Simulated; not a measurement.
# Bands by layer and vacuum level of monolayer Ta3SBr7, part 4 of 5

Aim: the bands that angle-resolved photoemission would see on monolayer Ta3SBr7, and the vacuum level.

DFT, PBEsol, plane-wave PAW, default files, scalar-relativistic (the session's first sound run).

So far, gap on the k-mesh (eV): step 3 (relaxation) 0.946.

### Step 4. Layer-resolved bands, DOS and potential (continued)

From the valence-band maximum. Table of planar mean, electrostatic potential by z:

z (Å), planar mean, electrostatic potential (eV) and a bar from the least value:
```
      0.0        5.1 #############################
      0.5        5.3 ##############################
      1.0        5.5 ##############################
      1.5        5.5 ##############################
      2.0        5.5 ##############################
      2.5        5.5 ##############################
      3.0        5.5 ##############################
      3.5        5.5 ##############################
      4.0        5.5 ##############################
      4.5        5.5 ##############################
      5.0        5.5 ##############################
      5.5        5.5 ##############################
      6.0        5.3 ##############################
      6.5        4.5 ############################
      7.0        0.7 #####################
      7.5       -7.7 ######
      8.0       -9.8 ##
      8.5       -6.3 #########
      9.0       -8.8 ####
      9.5       -8.4 #####
     10.0       -4.8 ###########
     10.5       -9.4 ###
     11.0      -11.0 
     11.5       -3.0 ##############
     12.0        3.1 ##########################
     12.5        4.3 ############################
     13.0        4.6 ############################
     13.5        4.6 ############################
     14.0        4.6 ############################
     14.5        4.6 ############################
     15.0        4.6 ############################
     15.5        4.6 ############################
     16.0        4.6 ############################
     16.5        4.6 ############################
     17.0        4.6 ############################
     17.5        4.6 ############################
     18.0        4.9 #############################
```

Shapes are the site's partial DOS without matrix elements, which overweights lines from ligand s bands. Table of intensity by emission energy less the core level's binding energy, zero at the valence-band maximum; read off at these points; 7 of 11 lines; values in % of the unpolarised maximum:

| emission energy less the core level's binding energy (eV) | Br K-beta valence | Br K-beta valence, E along x | Br K-beta valence, E along y | Br K-beta valence, E along z | Br L3-N1 | Ta L-beta5 | S K-beta |
| --- | --- | --- | --- | --- | --- | --- | --- |
| -18.0 | 1.57 | 1.58 | 1.58 | 1.54 | 12.7 | 10.3 | 0.181 |
| -17.0 | 1.92 | 1.94 | 1.94 | 1.86 | 33.5 | 13.3 | 0.241 |
| -16.0 | 2.35 | 2.39 | 2.39 | 2.26 | 87.7 | 16.4 | 0.422 |
| -15.0 | 2.69 | 2.73 | 2.73 | 2.60 | 84.8 | 17.8 | 0.652 |
| -14.0 | 3.05 | 3.09 | 3.09 | 2.97 | 29.4 | 17.9 | 0.444 |
| -13.0 | 3.65 | 3.70 | 3.70 | 3.56 | 11.8 | 18.0 | 0.730 |
| -12.0 | 4.56 | 4.61 | 4.61 | 4.45 | 6.34 | 18.6 | 0.874 |
| -11.0 | 5.93 | 5.99 | 5.99 | 5.79 | 3.82 | 19.9 | 0.677 |
| -10.0 | 8.13 | 8.24 | 8.24 | 7.91 | 2.61 | 22.9 | 0.839 |
| -9.0 | 11.9 | 12.2 | 12.2 | 11.5 | 1.97 | 28.5 | 1.19 |
| -8.0 | 19.3 | 19.8 | 19.8 | 18.3 | 1.70 | 38.0 | 1.93 |
| -7.0 | 34.7 | 35.8 | 35.8 | 32.4 | 2.01 | 52.5 | 4.32 |
| -6.0 | 61.4 | 62.4 | 62.4 | 59.4 | 3.81 | 71.0 | 14.5 |
| -5.0 | 86.6 | 85.5 | 85.5 | 88.7 | 4.30 | 87.8 | 29.2 |
| -4.0 | 98.4 | 96.9 | 96.9 | 101 | 2.76 | 97.3 | 54.2 |
| -3.6 | 99.9 | 98.1 | 98.1 | 104 | 2.42 | 99.0 | 73.5 |
| -3.5 | 100.0 | 98.0 | 98.0 | 104 | 2.36 | 99.2 | 79.9 |
| -3.3 | 99.4 | 97.1 | 97.1 | 104 | 2.25 | 99.5 | 93.1 |
| -3.0 | 97.0 | 94.4 | 94.4 | 102 | 2.06 | 99.7 | 99.6 |
| -2.0 | 73.7 | 72.8 | 72.8 | 75.4 | 1.21 | 99.5 | 46.8 |
| -1.0 | 43.3 | 43.7 | 43.7 | 42.6 | 0.737 | 99.9 | 18.0 |
| 0.0 | 25.1 | 24.5 | 24.5 | 26.1 | 0.615 | 92.5 | 18.6 |
| 1.0 | 14.9 | 14.5 | 14.5 | 15.8 | 0.405 | 72.1 | 3.44 |

Sums over each group's atoms; left-over states aren't shared out by site. Site centres, by row:

| group | element | shell | occupied states | centre of occupied part (eV) | centre up to the window's top (eV) |
| --- | --- | --- | --- | --- | --- |
| layer 1 | Br | 4s | 7.401 | -15.33 | -14.44 |
| layer 1 | Br | 4p | 20.69 | -4.135 | -3.365 |
| layer 2 | Ta | 6s | 1.882 | -9.633 | -6.354 |
| layer 2 | Ta | 5d | 11.92 | -3.555 | 0.1957 |
| layer 3 | Br | 4s | 5.592 | -14.71 | -13.91 |
| layer 3 | Br | 4p | 15.67 | -3.412 | -2.779 |
| layer 3 | S | 3s | 1.734 | -11.4 | -10.67 |
| layer 3 | S | 3p | 4.28 | -3.143 | -1.625 |

Shapes are the site's partial DOS without matrix elements, which overweights lines from ligand s bands. Emission peaks, by row:

| line | energy (eV) | height (%) |
| --- | --- | --- |
| Br K-beta valence | -3.552 | 100 |
| Br K-beta valence, E along x | -3.602 | 98.11 |
| Br K-beta valence, E along y | -3.602 | 98.11 |
| Br K-beta valence, E along z | -3.352 | 104.2 |
| Br L3-N1 | -15.55 | 100 |
| Ta L-beta5 | -1.202 | 100 |
| S K-beta | -3.052 | 100 |
| S K-beta | -0.6022 | 25.77 |
| S K-beta, E along x | -2.502 | 117.6 |
| S K-beta, E along x | -0.1022 | 21.81 |
| S K-beta, E along y | -2.502 | 117.6 |
| S K-beta, E along y | -0.1022 | 21.81 |
| S K-beta, E along z | -3.202 | 123.3 |
| S K-beta, E along z | -0.6522 | 53.19 |
| S L2,3 | -12.45 | 100 |
| S L2,3 | -3.902 | 5.181 |
| S L2,3 | -3.252 | 5.088 |

The spectra weight each projected shell by its atomic cross section (Dirac–Hartree–Slater) and angular factor, for unpolarised light with the analyser at 45° from the beam. Broadening, on top of any smearing of the DOS itself: a Gaussian of 0.45 eV and a Lorentzian of 0.05 eV plus 0.03 times the binding energy (full widths), Fermi edge at 300 K. Each atom is damped by exp[−depth/(λ cos θ)], θ = 0° from the normal, λ from the universal curve. The files freeze Ta 4f, so the spectra stop above those lines. Curves are cut 10 eV under the photon energy, above any shell that the free atom's threshold puts out of reach, or at the lower edge of the window: 11.2 eV at 21.2 eV, 18.4 eV at 150 eV, 18.4 eV at 1486.7 eV, 18.4 eV at 2150 eV and 18.4 eV at 8047.8 eV. A star in tables and legends marks shells that hold the states left over by the projection (0.8 % of the filled ones), a stand-in for orbitals that the files don't project on. Dipole terms alone, which is rough above 3 keV; no background, satellites or final-state effects.

How the area divides among the shells (%):

| shell | 21.2 eV | 150 eV | 1486.7 eV | 2150 eV | 8047.8 eV |
| --- | --- | --- | --- | --- | --- |
| Br 4s | 0.0 | 27.8 | 23.5 | 25.9 | 42.7 |
| Br 4p | 62.1 | 51.6 | 48.8 | 46.4 | 34.9 |
| Ta 6s | 0.0 | 0.5 | 0.6 | 0.7 | 1.8 |
| Ta 5d | 35.8 | 5.3 | 23.1 | 23.5 | 17.9 |
| S 3s | 0.0 | 3.8 | 2.2 | 2.2 | 2.1 |
| S 3p | 2.0 | 10.8 | 1.6 | 1.2 | 0.4 |

Regions along c: top from 10.4 to 14.9 Å, middle from 8.6 to 9.8 Å, bottom from 3.5 to 8.0 Å. The top region's edge passes close to a layer, so the weights are only a guide.

States with weight above 0.08 nearest the zero at Γ of the zone, within the window kept, -6.5 to 5.2 eV (levels that the program groups as degenerate share a row):

| E (eV) | weight, total | weight, top | weight, middle | weight, bottom |
| --- | --- | --- | --- | --- |
| -2.99 | 1.00 | 0.20 | 0.19 | 0.38 |
| -2.79 | 1.00 | 0.27 | 0.16 | 0.31 |
| -2.52 | 2.00 | 0.61 | 0.27 | 0.68 |
| -2.19 | 2.00 | 0.61 | 0.28 | 0.60 |
| -1.44 | 2.00 | 0.27 | 0.18 | 0.98 |
| -0.69 | 1.00 | 0.14 | 0.46 | 0.14 |
| -0.17 | 2.00 | 0.18 | 0.90 | 0.36 |
| 0.99 | 1.00 | 0.18 | 0.43 | 0.11 |
| 1.98 | 2.00 | 0.19 | 1.13 | 0.17 |
| 2.83 | 1.00 | 0.24 | 0.30 | 0.19 |

The largest force component on a free atom is 0.045 eV/Å, a little over the usual target of 0.03 eV/Å.

### Step 5. With spin–orbit coupling

This step: DFT, PBEsol, plane-wave PAW, default files, with spin-orbit coupling.

Spin–orbit coupling splits and shifts levels of heavy atoms, so the bands are solved again with spinors.

File input.yaml:

```yaml
crystal:
  lattice:
    - [6.9679208163, -0.0006821, 0.0]
    - [3.4845495787, 6.0340562809, 0.0]
    - [0.0, 0.0, 18.4518914765]
  atoms:
    - { symbol: Br, position: [0.9705366404, 0.9705366404, 0.5931384074] }
    - { symbol: Br, position: [0.9705280704, 0.4605115201, 0.5931392951] }
    - { symbol: Br, position: [0.4605115201, 0.9705280704, 0.5931392951] }
    - { symbol: Br, position: [0.4671926158, 0.4671926158, 0.5755859138] }
    - { symbol: Ta, position: [0.664725601, 0.0721203722, 0.5005557964] }
    - { symbol: Ta, position: [0.0721203722, 0.664725601, 0.5005557964] }
    - { symbol: Ta, position: [0.6647278575, 0.6647278575, 0.5005560327] }
    - { symbol: Br, position: [0.2972494732, 0.2972494732, 0.4243298853] }
    - { symbol: Br, position: [0.8070879123, 0.2972493216, 0.4243314942] }
    - { symbol: Br, position: [0.2972493216, 0.8070879123, 0.4243314942] }
    - { symbol: S, position: [0.8005319415, 0.8005319415, 0.4063500384] }
kpoints:
  mp_grid: { grid: [6, 6, 1] }
  band_path:
    path:
      - [0.6666666666667, 0.3333333333333, 0.0]
      - [0.0, 0.0, 0.0]
      - [0.5, 0.0, 0.0]
      - [0.6666666666667, 0.3333333333333, 0.0]
    npoints: 20
scf:
  occupations: { method: fermi_dirac, width: 0.02 }
  n_extra_bands: 34
hamiltonian:
  xc: pbesol
  pseudopotentials: { kind: paw_fr }
output:
  forces: true
  write_potential: true
  volumetric_format: []
  fatbands: true
efield:
  axis: 3
  dipole_correction: true
magnetization:
  noncollinear: true
  spin_orbit: true
```

Launch:

```console
$ dft run input.yaml --threads 4 --pin off --max-ram 8192MiB --backend cpu --events-out ev --progress --plain --runs-dir out
```

Numbers of over 12 decimals in the logs are rounded to 6 here.

The log of the run:

```text
[...]
non-collinear run that drives no moment, with spin-orbit: no starting moment large enough to seed its density (crystal.atoms[].spin), no starting occupations that ask for one, no magnetisation constraint and no magnetic field, so the semilocal B_xc is pinned to zero
Crystal: 11 atoms, lattice volume = 775.850 Å³
Basis set: ecut = 420 eV, 15163 PW (Γ), exchange–correlation on 96×96×250 points (8 copies of the dense FFT grid, shifted against one another)
Bands: 128, of which v1, the nominal top of the filled ones, is band 94 counted from 1 (93 counted from 0)
Symmetry: 6 space group operations + 6 with time reversal
[...]
k-points: 7 of 36 (time reversal used)
Projection manifold: j_resolved (fully-relativistic pseudo-atomic orbitals)
[...]
SCF iter   1: F=—  HF=-49541.002635 eV  |F-HF|=—  |Δ(HF+E_count)|=         —  Δρ=2.09e-2  dr2=7.94e0  dr2_m=0.00e0 (ungated)  ethr=3.10e-3  |M|=0.00e0 ∫|m|=0.00e0 μB  |m|>n=0.0e0 m-floor=0.0e0 τ_xc=0.0e0  β_m=0.30  p=0.000 e·Å  D=7.59e-8 V/Å  ΔV_dip=-0.00 eV  dr2_dipole=4.21e-1  V_vac-E_F(+/−)=5.83/5.83 eV  ⟨swp⟩=8.3  Hψ=5006  notcnv=0  defer=63
[...]
spin=Noncollinear: Resta preconditioning applied to the charge; magnetization (m_x, m_y, m_z) channels mix plain (no charge-response kernel on spin).
SCF iter   2: F=—  HF=-49539.364389 eV  |F-HF|=—  |Δ(HF+E_count)|=    1.64e0  Δρ=1.32e-2  dr2=1.63e0  dr2_m=0.00e0 (ungated)  ethr=3.10e-3  |M|=0.00e0 ∫|m|=0.00e0 μB  |m|>n=0.0e0 m-floor=0.0e0 τ_xc=0.0e0  β_m=0.40  p=0.266 e·Å  D=6.21e-2 V/Å  ΔV_dip=-1.15 eV  dr2_dipole=1.03e-2  V_vac-E_F(+/−)=4.66/5.81 eV  ⟨swp⟩=2.1  Hψ=1368  notcnv=0  defer=198
[...]
SCF iter  10: F=-49538.927022 eV  HF=-49538.927022 eV  |F-HF|=1.77e-9  |Δ(HF+E_count)|=   6.87e-9  Δρ=6.97e-7  dr2=4.06e-9  dr2_m=0.00e0 (ungated)  ethr=1.06e-10  |M|=0.00e0 ∫|m|=0.00e0 μB  |m|>n=0.0e0 m-floor=0.0e0 τ_xc=0.0e0  p=0.213 e·Å  D=4.96e-2 V/Å  ΔV_dip=-0.92 eV  dr2_dipole=2.38e-11  V_vac-E_F(+/−)=4.16/5.08 eV  ⟨swp⟩=29.9  Hψ=9683  notcnv=0
SCF 1 converged in 10 iterations: F = -49538.927022 eV  dr2 = 4.06e-9
[...]
SCF converged after 10 iterations
Magnetization: |M| = 0.0000 μB,  M = (+0.0000, +0.0000, +0.0000) μB
Absolute magnetization: 0.0000 μB (∫|m|)
  site 0: m = (+0.0000, +0.0000, +0.0000) μB, |m| = 0.0000 μB  (R = 1.05 Å)
  site 1: m = (+0.0000, +0.0000, +0.0000) μB, |m| = 0.0000 μB  (R = 1.05 Å)
  site 2: m = (+0.0000, +0.0000, +0.0000) μB, |m| = 0.0000 μB  (R = 1.05 Å)
  site 3: m = (+0.0000, +0.0000, +0.0000) μB, |m| = 0.0000 μB  (R = 1.14 Å)
  site 4: m = (+0.0000, +0.0000, +0.0000) μB, |m| = 0.0000 μB  (R = 0.99 Å)
  site 5: m = (+0.0000, +0.0000, +0.0000) μB, |m| = 0.0000 μB  (R = 0.99 Å)
  site 6: m = (+0.0000, +0.0000, +0.0000) μB, |m| = 0.0000 μB  (R = 0.99 Å)
  site 7: m = (+0.0000, +0.0000, +0.0000) μB, |m| = 0.0000 μB  (R = 1.09 Å)
  site 8: m = (+0.0000, +0.0000, +0.0000) μB, |m| = 0.0000 μB  (R = 1.09 Å)
  site 9: m = (+0.0000, +0.0000, +0.0000) μB, |m| = 0.0000 μB  (R = 1.09 Å)
  site 10: m = (+0.0000, +0.0000, +0.0000) μB, |m| = 0.0000 μB  (R = 0.99 Å)
Free energy (F): -49538.927022 eV
[...]
Internal energy: -49538.927022 eV  (E = F + TS)
E sigma→0 (E₀):  -49538.927022 eV
Fermi energy:    -0.199335 eV
Dipole field:    D = 0.049626 V/Å  (p = 0.212778 e·Å, saw-weighted, corrected)
Work function:   Φ+ = 4.1637 eV   Φ− = 5.0794 eV
[...]
--- Forces (eV/Å), atoms counted from 1 ---
  atom   1  Br    -0.00717140    -0.00413948     0.04201498
  atom   2  Br     0.00000081     0.00828035     0.04201498
  atom   3  Br     0.00717059    -0.00414088     0.04201498
  atom   4  Br    -0.00000000    -0.00000000     0.03194318
  atom   5  Ta    -0.00000043    -0.00441683    -0.00171147
  atom   6  Ta    -0.00382487     0.00220879    -0.00171147
  atom   7  Ta     0.00382531     0.00220804    -0.00171147
  atom   8  Br     0.00689755     0.00398140    -0.03742861
  atom   9  Br    -0.00689677     0.00398275    -0.03742861
  atom  10  Br    -0.00000078    -0.00796416    -0.03742861
  atom  11  S      0.00000000     0.00000000    -0.04058299
  max |Σ_I F_I| component: 1.51e-5 eV/Å
--- Band table (eV; the first three rows and the last of 7) ---
  k-point 0: bands = [... 90 lower, -0.8216, -0.8216, -0.8073, -0.8073, 0.3443, 0.3443, 1.2449, 1.2449, ... 30 higher]
  k-point 1: bands = [... 90 lower, -0.8173, -0.7846, -0.7710, -0.7553, 0.3161, 0.3758, 1.2424, 1.2464, ... 30 higher]
  k-point 2: bands = [... 90 lower, -0.8013, -0.7615, -0.7032, -0.6720, 0.2570, 0.3150, 1.2705, 1.2816, ... 30 higher]
  k-point 6: bands = [... 90 lower, -0.8109, -0.8061, -0.6776, -0.6595, 0.3190, 0.3219, 1.0656, 1.2801, ... 30 higher]
```

It took 21 min on 4 threads of Arm Neoverse V2, shared host; peak memory 6.1 GiB; 85 min of CPU time.

This step gave:

| Property | Result |
| --- | --- |
| free energy | -49538.9270 eV |
| Fermi energy | -0.1993 eV |
| gap on the k-mesh | 0.8809 eV |
| gap on the path | 0.8732 eV |
| least direct gap on the path | 0.8743 eV |
| valence top on path | 0.0036 eV |
| ionisation potential, upper face | 4.614 eV |
| upper vacuum level less the lowest empty level (Kohn–Sham affinity) | 3.733 eV |
| ionisation potential, lower face | 5.530 eV |

Electronic bands along the path, in eV, zero at the valence-band maximum; v1 is the highest filled band, c1 the lowest empty one:

| point | v4 | v3 | v2 | v1 | c1 | c2 | c3 | c4 |
| --- | --- | --- | --- | --- | --- | --- | --- | --- |
| K | -0.16 | -0.16 | -0.03 | -0.01 | 0.97 | 0.97 | 1.72 | 1.93 |
| halfway | -0.17 | -0.11 | -0.07 | -0.04 | 0.94 | 1.00 | 1.83 | 1.99 |
| Γ | -0.17 | -0.17 | -0.16 | -0.16 | 0.99 | 0.99 | 1.90 | 1.90 |
| halfway | -0.16 | -0.11 | -0.09 | -0.06 | 0.94 | 1.01 | 1.90 | 1.91 |
| M | -0.14 | -0.14 | 0.00 | 0.00 | 0.88 | 0.88 | 1.96 | 1.96 |
| halfway | -0.15 | -0.15 | -0.01 | 0.00 | 0.93 | 0.93 | 1.79 | 2.00 |
| K | -0.16 | -0.16 | -0.03 | -0.01 | 0.97 | 0.97 | 1.72 | 1.93 |

The two runs compared:

| quantity | this run | base run | difference |
| --- | --- | --- | --- |
| ionisation potential, upper face (eV) | 4.6143 | 4.6216 | -0.00730 |
| upper vacuum level less the lowest empty level (Kohn–Sham affinity) (eV) | 3.7333 | 3.7486 | -0.0153 |
| gap on the k-mesh (eV) | 0.88095 | 0.87300 | 0.00795 |

The path shows a nearly direct (within 0.01 eV) gap of 0.87 eV (valence top between M and K, conduction bottom between Γ and M).

(Part 4 of 5 ends here.)

[Logs are printed without paths, hosts, clocks, repeated set-up lines and the standing remarks that a program may print on its own settings, such as how far it seeks lower states.]

[Hosts, paths, dates, database ids (printed as entryN), source tags and the programs' standing remarks are cut or masked in the printed files.]

[Maps of the electrostatic potential energy from the program leave out the sawtooth potential of an applied field or a dipole correction, so their vacuum need not be flat; work functions include it.]
